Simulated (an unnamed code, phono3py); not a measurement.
Entries from a set of simulations; values are calculated unless marked as measured.

```cif
data_ceo2
_symmetry_space_group_name_H-M 'Fm-3m'
_symmetry_Int_Tables_number 225
_cell_length_a 5.4374
_cell_length_b 5.4374
_cell_length_c 5.4374
_cell_angle_alpha 90.000
_cell_angle_beta 90.000
_cell_angle_gamma 90.000
_cell_volume 160.76
loop_
_atom_site_label
_atom_site_type_symbol
_atom_site_symmetry_multiplicity
_atom_site_Wyckoff_symbol
_atom_site_fract_x
_atom_site_fract_y
_atom_site_fract_z
_atom_site_occupancy
Ce1 Ce 4 a 0.00000 0.00000 0.00000 1
O1 O 8 c 0.25000 0.75000 0.75000 1
_calc_subject 'Scattering channels in CeO2 (Fm-3m), one at a time'
_calc_method 'DFT r2SCAN, scalar-relativistic, plane waves, PAW; phono3py on the unnamed code's force constants (and 1 further level or step)'
_calc_program 'unnamed code and phono3py 4.10.0'
_calc_settings_of_one_run 'third order supercell 3×3×3, 6×6×6 supercell, pair cutoff 4.608 Å, dipole term on, q-mesh of the transport sums 19×19×19, isotopes natural, solver RTA, delta function tetrahedron'
_calc_notes 'The last step of the mesh series (19 to 23) moves κ at 300 K by +1.3 %, while the coarsest mesh gives 74 % of the densest value. A measured thermal conductivity near room temperature is 10.8 W/m/K (arXiv:1611.05481); the calculated 11.8 W/m/K differs by +10 %. Part of this agreement may be a cancellation, since four-phonon scattering and the shift of frequencies with temperature are both left out.'
_calc_kappa_at_300_k_rta_natural_isotopes_mesh_19x19x19 '12.0 W/m/K'
_calc_kappa_at_300_k_rta_pure_mesh_19x19x19 '12.0 W/m/K'
_calc_kappa_at_300_k_lbte_mesh_15x15x15 '11.8 W/m/K'
_calc_kappa_at_300_k_with_coherences_mesh_19x19x19 '12.5 W/m/K'
_calc_kappa_at_300_k_no_dipole_term_mesh_19x19x19 '12.3 W/m/K'
```

Measured cost of this study's runs, whether or not they are used above (r2SCAN, CeO2, 3 atoms in the unit cell, third-order supercell 3×3×3), on shared hosts:

| program | run | k-mesh | cutoff | q-mesh | supercell | dense mesh | hardware | runs | wall time |
| --- | --- | --- | --- | --- | --- | --- | --- | --- | --- |
| phono3py | three-phonon scattering from given force constants | – | – | – | 6×6×6 | 19×19×19 | 8 threads of Arm Neoverse V1 | 8 | 80 to 86 s each |
| phono3py | three-phonon scattering from given force constants (altered settings) | – | – | – | 6×6×6 | 5×5×5 | 8 threads of Arm Neoverse V1 | 1 | 4.7 s |
| phono3py | three-phonon scattering from given force constants (altered settings) | – | – | – | 6×6×6 | 7×7×7 | 8 threads of Arm Neoverse V1 | 1 | 4.9 s |
| phono3py | three-phonon scattering from given force constants (altered settings) | – | – | – | 6×6×6 | 11×11×11 | 8 threads of Arm Neoverse V1 | 1 | 8.2 s |
| phono3py | three-phonon scattering from given force constants | – | – | – | 6×6×6 | 13×13×13 | 8 threads of Arm Neoverse V1 | 1 | 14 s |
| phono3py | three-phonon scattering from given force constants | – | – | – | 6×6×6 | 23×23×23 | 8 threads of Arm Neoverse V1 | 2 | 4.9 s to 4.2 min each |
| phono3py | three-phonon scattering from given force constants | – | – | – | 6×6×6 | 15×15×15 | 8 threads of Arm Neoverse V1 | 1 | 2.5 min |
| phono3py | three-phonon scattering from given force constants (altered settings) | – | – | – | 6×6×6 | 19×19×19 | 8 threads of Arm Neoverse V1 | 2 | 76 to 78 s each |
| phono3py | three-phonon scattering from given force constants (altered settings) | – | – | – | 6×6×6 | – | 8 threads of Arm Neoverse V1 | 1 | 7.8 s |
| unnamed code | finite-displacement phonons and thermal conductivity | 6×6×6 | 500 eV | 6×6×6 | – | 19×19×19 | 1 × NVIDIA GB200 with 18 threads of Arm Neoverse V2 | 1 | 6.5 min |

Each time is that of one step. Some steps read the files of earlier runs, which need not all be listed here.

[Logs are printed without paths, hosts, clocks, repeated set-up lines and the standing remarks that a program may print on its own settings, such as how far it seeks lower states.]

[Hosts, paths, dates, database ids (printed as entryN), source tags and the programs' standing remarks are cut or masked in the printed files.]

[A step with changed settings may run another functional than the one named; its input shows which.]
